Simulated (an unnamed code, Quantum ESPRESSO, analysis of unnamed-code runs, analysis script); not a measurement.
# Where Al_N puts its levels in AlN (P6_3mc) (Quantum ESPRESSO)

At which Fermi levels does Al_N in AlN (P6_3mc) change its charge? Model: a cell of 72 host atoms with 1 N taken out and 1 Al put in.

Program: Quantum ESPRESSO 7.5. Level of theory: Quantum ESPRESSO plane-wave DFT, LDA, GBRV 1.5 LDA potentials. Results are calculated unless marked as measured.

### Step 1. Set-up

The cell holds 72 atoms: 37 Al and 35 N. Cell: a = 9.267 Å, b = 9.267 Å, c = 9.886 Å, α = 90.0°, β = 90.0°, γ = 120.0°. It derives from AlN (space group P6_3mc). Nearest the centre at fractional (0.556, 0.444, 0.440): Al35 at 0.00 Å, Al26 at 1.88 Å, Al58 at 1.88 Å, Al34 at 1.88 Å, Al33 at 1.89 Å, N28 at 3.05 Å, N32 at 3.05 Å, N60 at 3.05 Å.

Structure file:

```xyz
72
Lattice="9.2665 0.0000 0.0000 -4.6333 8.0251 0.0000 0.0000 0.0000 9.8861" Properties=species:S:1:pos:R:3 pbc="T T T"
Al    1.5444    0.8917    2.4666
Al    0.0000    1.7833    4.9381
N     1.5444    0.8917    4.3548
N     0.0000    1.7833    1.8833
Al    1.5444    0.8917    7.4096
Al    0.0000    1.7833    9.8812
N     1.5444    0.8917    9.2978
N     0.0000    1.7833    6.8263
Al    0.0000    3.5667    2.4666
Al   -1.5444    4.4584    4.9381
N     0.0000    3.5667    4.3548
N    -1.5444    4.4584    1.8833
Al    0.0000    3.5667    7.4096
Al   -1.5444    4.4584    9.8812
N     0.0000    3.5667    9.2978
N    -1.5444    4.4584    6.8263
Al   -1.5444    6.2417    2.4666
Al   -3.0888    7.1334    4.9381
N    -1.5444    6.2417    4.3548
N    -3.0888    7.1334    1.8833
Al   -1.5444    6.2417    7.4096
Al   -3.0888    7.1334    9.8812
N    -1.5444    6.2417    9.2978
N    -3.0888    7.1334    6.8263
Al    4.6333    0.8917    2.4666
Al    3.0888    1.7833    4.9381
N     4.6333    0.8917    4.3548
N     3.0888    1.7833    1.8833
Al    4.6333    0.8917    7.4096
Al    3.0888    1.7833    9.8812
N     4.6333    0.8917    9.2978
N     3.0888    1.7833    6.8263
Al    3.0888    3.5667    2.4666
Al    1.5444    4.4584    4.9381
Al    3.0888    3.5667    4.3548
N     1.5444    4.4584    1.8833
Al    3.0888    3.5667    7.4096
Al    1.5444    4.4584    9.8812
N     3.0888    3.5667    9.2978
N     1.5444    4.4584    6.8263
Al    1.5444    6.2417    2.4666
Al    0.0000    7.1334    4.9381
N     1.5444    6.2417    4.3548
N     0.0000    7.1334    1.8833
Al    1.5444    6.2417    7.4096
Al    0.0000    7.1334    9.8812
N     1.5444    6.2417    9.2978
N     0.0000    7.1334    6.8263
Al    7.7221    0.8917    2.4666
Al    6.1777    1.7833    4.9381
N     7.7221    0.8917    4.3548
N     6.1777    1.7833    1.8833
Al    7.7221    0.8917    7.4096
Al    6.1777    1.7833    9.8812
N     7.7221    0.8917    9.2978
N     6.1777    1.7833    6.8263
Al    6.1777    3.5667    2.4666
Al    4.6333    4.4584    4.9381
N     6.1777    3.5667    4.3548
N     4.6333    4.4584    1.8833
Al    6.1777    3.5667    7.4096
Al    4.6333    4.4584    9.8812
N     6.1777    3.5667    9.2978
N     4.6333    4.4584    6.8263
Al    4.6333    6.2417    2.4666
Al    3.0888    7.1334    4.9381
N     4.6333    6.2417    4.3548
N     3.0888    7.1334    1.8833
Al    4.6333    6.2417    7.4096
Al    3.0888    7.1334    9.8812
N     4.6333    6.2417    9.2978
N     3.0888    7.1334    6.8263
```

Known beforehand: the electronic dielectric constant, (4.48, 4.48, 4.71), and the static one, (8.13, 8.13, 9.66), computed on the host (DFPT, PBEsol (unnamed code)).

The cell's shortest repeat is 9.3 Å.

### Step 2. Quantum ESPRESSO: the charge states

Each charge needs its own total energy at its own relaxed structure. Quantum ESPRESSO starts from the structures that the unnamed code relaxed in the same cell. A uniform background keeps charged cells neutral.

Method: Quantum ESPRESSO plane-wave DFT, LDA, GBRV 1.5 LDA potentials. One state in full; the table below says how the others differ.

pw.in reads:

```
&CONTROL
  calculation = 'relax'
  prefix = 'pwscf'
  outdir = './tmp'
  pseudo_dir = './pseudo'
  tprnfor = .true.
  disk_io = 'low'
  nstep = 70
  forc_conv_thr = 0.00078
  etot_conv_thr = 0.0001
/
&SYSTEM
  ibrav = 0
  A = 9.26654783
  nat = 72
  ntyp = 2
  ecutwfc = 40
  ecutrho = 324
  nbnd = 148
  occupations = 'fixed'
  tot_charge = -2
  nosym = .true.
/
&ELECTRONS
  conv_thr = 7d-08
  electron_maxstep = 100
  mixing_beta = 0.5
/
&IONS
  ion_dynamics = 'bfgs'
/
ATOMIC_SPECIES
Al    26.9815 al_lda_v1.uspp.F.UPF
N     14.0070 n_lda_v1.2.uspp.F.UPF
CELL_PARAMETERS alat
   1.0000000003    0.0000000092    0.0000000000
  -0.5000000081    0.8660253994    0.0000000000
   0.0000000000    0.0000000000    1.0668576253
ATOMIC_POSITIONS alat
Al     0.1710724090    0.0981476048    0.2697641007
Al     0.0039709972    0.1946125278    0.5338793931
N      0.1636552480    0.0880293286    0.4725656950
[... 7 atom lines left out ...]
N     -0.0091420452    0.3868290521    0.4726412559
[... 14 atom lines left out ...]
Al     0.3342446284    0.1672484556    0.5468214850
N      0.5040465390    0.0875061805    0.4725140869
[... 5 atom lines left out ...]
Al     0.3345107441    0.3851362190    0.1921625977
Al     0.1455061193    0.4942001894    0.5465342712
Al     0.3338556100    0.3850057679    0.4430523211
[... 1 atom line left out ...]
Al     0.3341519428    0.3851777537    0.7168708204
[... 5 atom lines left out ...]
N      0.1612937530    0.6817315901    0.4723477256
[... 14 atom lines left out ...]
Al     0.5226492264    0.4941039855    0.5464221915
N      0.6768073993    0.3869417936    0.4723055124
[... 7 atom lines left out ...]
N      0.5062738215    0.6814863614    0.4723827368
[... 4 atom lines left out ...]
N      0.3343101721    0.7705343582    0.7380801720
K_POINTS crystal
1
0.25 0.25 0.25 1.0
```

pp_potential.in reads:

```
&INPUTPP
  prefix = 'pwscf'
  outdir = './tmp'
  filplot = 'potential.dat'
  plot_num = 11
/
&PLOT
  nfile = 1
  filepp(1) = 'potential.dat'
  iflag = 3
  output_format = 6
  fileout = 'potential.cube'
/
```

Run with:

```bash
OMP_NUM_THREADS=1 mpirun -n 4 pw.x -in pw.in > pw.out
OMP_NUM_THREADS=1 mpirun -n 4 pp.x -in pp_potential.in > pp_potential.out
```

The program printed:

```text
[shortened: banners, details of potentials and solvers, and blank lines are left out]
     bravais-lattice index     =            0
     lattice parameter (alat)  =      17.5112  a.u.
     unit-cell volume          =    4961.2100 (a.u.)^3
     number of atoms/cell      =           72
     number of atomic types    =            2
     number of electrons       =       288.00
     number of Kohn-Sham states=          148
     kinetic-energy cutoff     =      40.0000  Ry
     charge density cutoff     =     324.0000  Ry
     scf convergence threshold =      7.0E-08
     mixing beta               =       0.5000
     number of iterations used =            8  plain     mixing
     energy convergence thresh.=      1.0E-04
     force convergence thresh. =      7.8E-04
     Exchange-correlation= SLA  PZ   NOGX NOGC
                           (   1   1   0   0   0   0   0)
     nstep                     =           70
     crystal axes: (cart. coord. in units of alat)
               a(1) = (   1.000000   0.000000   0.000000 )
               a(2) = (  -0.500000   0.866025   0.000000 )
               a(3) = (   0.000000   0.000000   1.066858 )
     PseudoPot. # 1 for Al read from file:
     al_lda_v1.uspp.F.UPF
     Pseudo is Ultrasoft + core correction, Zval =  3.0
[...]
PseudoPot. # 2 for N  read from file:
     n_lda_v1.2.uspp.F.UPF
     Pseudo is Ultrasoft + core correction, Zval =  5.0
     atomic species   valence    mass     pseudopotential
     Al                3.00    26.98150     Al( 1.00)
     N                 5.00    14.00700     N ( 1.00)
     No symmetry found
     site n.     atom                  positions (alat units)
[...]
k = 0.2500 0.4330 0.2343 ( 21203 PWs)   bands (ev):
    -7.9237  -7.6279  -7.4749  -7.4009  -7.1481  -6.9692  -6.6804  -6.6403
[...]
highest occupied, lowest unoccupied level (ev):    10.0503   12.1242
!    total energy              =    -957.04532277 Ry
     estimated scf accuracy    <       0.00000002 Ry
[...]
convergence has been achieved in  11 iterations
     Forces acting on atoms (cartesian axes, Ry/au):
     atom    1 type  1   force =    -0.00018418    0.00011521    0.00042338
[...]
Total force =     0.007543     Total SCF correction =     0.000197
[...]
number of scf cycles    =   1
     number of bfgs steps    =   0
     energy             new  =    -957.0453227692 Ry
     new trust radius        =       0.0031259752 bohr
[...]
ATOMIC_POSITIONS (alat)
Al               0.1710618912        0.0981541839        0.2697882782
[...]
Self-consistent Calculation
[...]
k = 0.2500 0.4330 0.2343 ( 21203 PWs)   bands (ev):
    -7.9234  -7.6282  -7.4719  -7.4006  -7.1488  -6.9665  -6.6800  -6.6391
[...]
highest occupied, lowest unoccupied level (ev):    10.0472   12.1242
!    total energy              =    -957.04538617 Ry
[...]
convergence has been achieved in   6 iterations
     Forces acting on atoms (cartesian axes, Ry/au):
     atom    1 type  1   force =     0.00002320    0.00002192   -0.00002526
[...]
Total force =     0.001652     Total SCF correction =     0.000027
[...]
bfgs converged in   4 scf cycles and   3 bfgs steps
[...]
End of BFGS Geometry Optimization
     Final energy             =    -957.0453861737 Ry
[...]
ATOMIC_POSITIONS (alat)
Al               0.1710487202        0.0981677440        0.2698144124
[...]
JOB DONE.
```

It took 2.8 min on 4 MPI ranks of Arm Neoverse V1, shared host; peak memory 1.3 GiB.

The runs, on 4 MPI ranks of Arm Neoverse V1, shared host:

| charge | moment held (μB) | k-points | occupations | outcome | force calls | largest force component (eV/Å) | time |
| --- | --- | --- | --- | --- | --- | --- | --- |
| −2 | no spin | one point at (¼, ¼, ¼) | fixed | converged | 4 | 0.019 | 2.8 min |
| 0 | no spin | one point at (¼, ¼, ¼) | 0.01 eV wide | converged | 3 | 0.017 | 2.3 min |
| −1 | 1 | one point at (¼, ¼, ¼) | fixed | converged | 5 | 0.014 | 6.3 min |
| +2 | no spin | one point at (¼, ¼, ¼) | 0.01 eV wide | converged | 3 | 0.019 | 2.1 min |
| +1 | 1 | one point at (¼, ¼, ¼) | fixed | converged | 3 | 0.015 | 4.3 min |

### Step 3. Corrections and levels

A charged cell interacts with its periodic copies and the background. The energy of a point charge, screened by the host's static dielectric constant, removes the leading part. The potential at far atoms (Gaussian weight of 0.7 Å), less the host's and less the model's, gives a shift, which enters times the charge.

The host is the defect-free supercell at the same k-points; band edges come from the unit cell, dense mesh. Chemical potentials: Al (fcc) and N (N2 molecule), in the same program.

Quantum ESPRESSO, by state, in eV:

| charge | moment (μB) | energy over the host, electrons at the valence top | point-charge term | shift at far sites | its spread | correction |
| --- | --- | --- | --- | --- | --- | --- |
| −2 | 0 | 201.776 | 1.059 | 0.062 | 0.157 | 0.935 |
| −1 | 1 | 198.680 | 0.265 | 0.030 | 0.126 | 0.235 |
| 0 | 0 | 195.652 | 0.000 | -0.048 | 0.177 | 0.000 |
| +1 | 1 | 192.722 | 0.265 | -0.107 | 0.216 | 0.158 |
| +2 | 0 | 189.667 | 1.059 | -0.151 | 0.212 | 0.758 |

Potentials at atomic sites for charge −2, some of the atoms:

| atom | distance from the model charge, at the starting site (Å) | potential less the host's (eV) | point-charge model (eV) |
| --- | --- | --- | --- |
| Al34 | 2.133 | 0.429 | 0.525 |
| N3 | 3.168 | -0.079 | 0.083 |
| N59 | 3.182 | -0.084 | 0.079 |
| N28 | 3.254 | 0.305 | 0.082 |
| Al41 | 3.580 | 0.130 | -0.011 |
| Al50 | 3.590 | 0.056 | -0.009 |
| N72 | 4.352 | -0.192 | -0.131 |
| Al29 | 4.401 | -0.227 | -0.136 |
| Al10 | 4.757 | -0.210 | -0.097 |
| N12 | 5.299 | 0.075 | -0.173 |
| N48 | 5.337 | -0.250 | -0.176 |
| Al54 | 5.600 | -0.166 | -0.225 |
| N31 | 5.845 | -0.260 | -0.212 |
| Al21 | 6.181 | -0.228 | -0.224 |
| N55 | 7.259 | -0.136 | -0.264 |

Levels between the charges obtained, the lowest state of each, in eV from the valence top:

| level | corrected | uncorrected |
| --- | --- | --- |
| (+2/+1) | 2.455 | 3.055 |
| (+1/0) | 2.771 | 2.929 |
| (0/−1) | 3.263 | 3.028 |
| (−1/−2) | 3.796 | 3.096 |

Limit set by the element alone; other compounds of these elements are not counted. Chemical potentials from the elements' reference states: Al 0.00 eV, N -3.44 eV. Formation energies (Al-rich), with the Fermi level at the valence top and at the conduction bottom (gap 4.39 eV):

| charge | at valence top (eV) | at conduction bottom (eV) | correction included (eV) |
| --- | --- | --- | --- |
| +2 | 3.57 | 12.34 | 0.76 |
| +1 | 6.03 | 10.41 | 0.16 |
| 0 | 8.80 | 8.80 | 0.00 |
| −1 | 12.06 | 7.67 | 0.24 |
| −2 | 15.86 | 7.08 | 0.94 |

```csv
Fermi level (eV),lowest formation energy (eV)
0.00,3.57
0.40,4.37
0.80,5.16
1.20,5.96
1.59,6.76
1.99,7.55
2.39,8.36
2.79,8.80
3.19,8.80
3.59,8.47
3.99,7.88
4.39,7.08
```

Limit set by the element alone; other compounds of these elements are not counted. Chemical potentials from the elements' reference states: N 0.00 eV, Al -3.44 eV. Formation energies (N-rich), with the Fermi level at the valence top and at the conduction bottom (gap 4.39 eV):

| charge | at valence top (eV) | at conduction bottom (eV) | correction included (eV) |
| --- | --- | --- | --- |
| +2 | 10.44 | 19.22 | 0.76 |
| +1 | 12.90 | 17.28 | 0.16 |
| 0 | 15.67 | 15.67 | 0.00 |
| −1 | 18.93 | 14.55 | 0.24 |
| −2 | 22.73 | 13.95 | 0.94 |

Fermi level (eV), lowest formation energy (eV) and a bar from the least value:
```
     0.00      10.44 
     0.40      11.24 #####
     0.80      12.04 #########
     1.20      12.83 ##############
     1.59      13.63 ##################
     1.99      14.43 #######################
     2.39      15.23 ###########################
     2.79      15.67 ##############################
     3.19      15.67 ##############################
     3.59      15.34 ############################
     3.99      14.75 #########################
     4.39      13.95 ####################
```

### Step 4. Outcome

```json
{"gap of the host": "4.39 eV", "level (plus 2/plus 1)": "2.46 eV above the valence top", "level (plus 1/0)": "2.77 eV above the valence top", "level (0/minus 1)": "3.26 eV above the valence top", "level (minus 1/minus 2)": "3.80 eV above the valence top", "formation energy at charge plus 2, Fermi level at the valence top, the exchanged atoms from their elements": "7.01 eV", "formation energy at charge plus 1, Fermi level at the valence top, the exchanged atoms from their elements": "9.46 eV", "formation energy at charge 0, Fermi level at the valence top, the exchanged atoms from their elements": "12.23 eV", "formation energy at charge minus 1, Fermi level at the valence top, the exchanged atoms from their elements": "15.50 eV", "formation energy at charge minus 2, Fermi level at the valence top, the exchanged atoms from their elements": "19.29 eV"}
```

What this shows: With Quantum ESPRESSO, Al_N has (+2/+1) at 2.46, (+1/0) at 2.77, (0/−1) at 3.26 and (−1/−2) at 3.80 eV above the valence top, in a gap of 4.39 eV (charges −2 to +2 were run). The largest correction, 0.935 eV at charge −2, is 1.059 eV from the point charge and -0.124 eV from the shift. At this k-point the host supercell misses the unit cell's energy on a dense mesh by 0.016 eV an atom, so the levels may move on a mesh. The largest move off an ideal site is 0.6 Å at charge −1 and 1.0 Å at +2; each charge was relaxed from one start, so a lower structure may have been missed. At some charges Al35 ends up to 1.0 Å off the site that it was put on. The potential shift scatters over the far sites; times the charge that is up to 0.42 eV, a measure of how far the corrections hold. The elemental reference is the N2 molecule, taken at 0 K, with no correction of the binding and no zero-point energy. Keep in mind: one k-point off the zone centre stands for the whole zone; LDA makes the gap too small and tends to spread out bound carriers.

[Logs are printed without paths, hosts, clocks, repeated set-up lines and the standing remarks that a program may print on its own settings, such as how far it seeks lower states.]

[Hosts, paths, dates, database ids (printed as entryN), source tags and the programs' standing remarks are cut or masked in the printed files.]

[Where a table of states has a column of steps, it counts the stored structures, which are thinned; the runs took as many ionic steps or more.]

[For some hosts the program warned that the k-mesh of the response run may be too coarse for force constants and the static dielectric constant; such warnings are not shown here.]
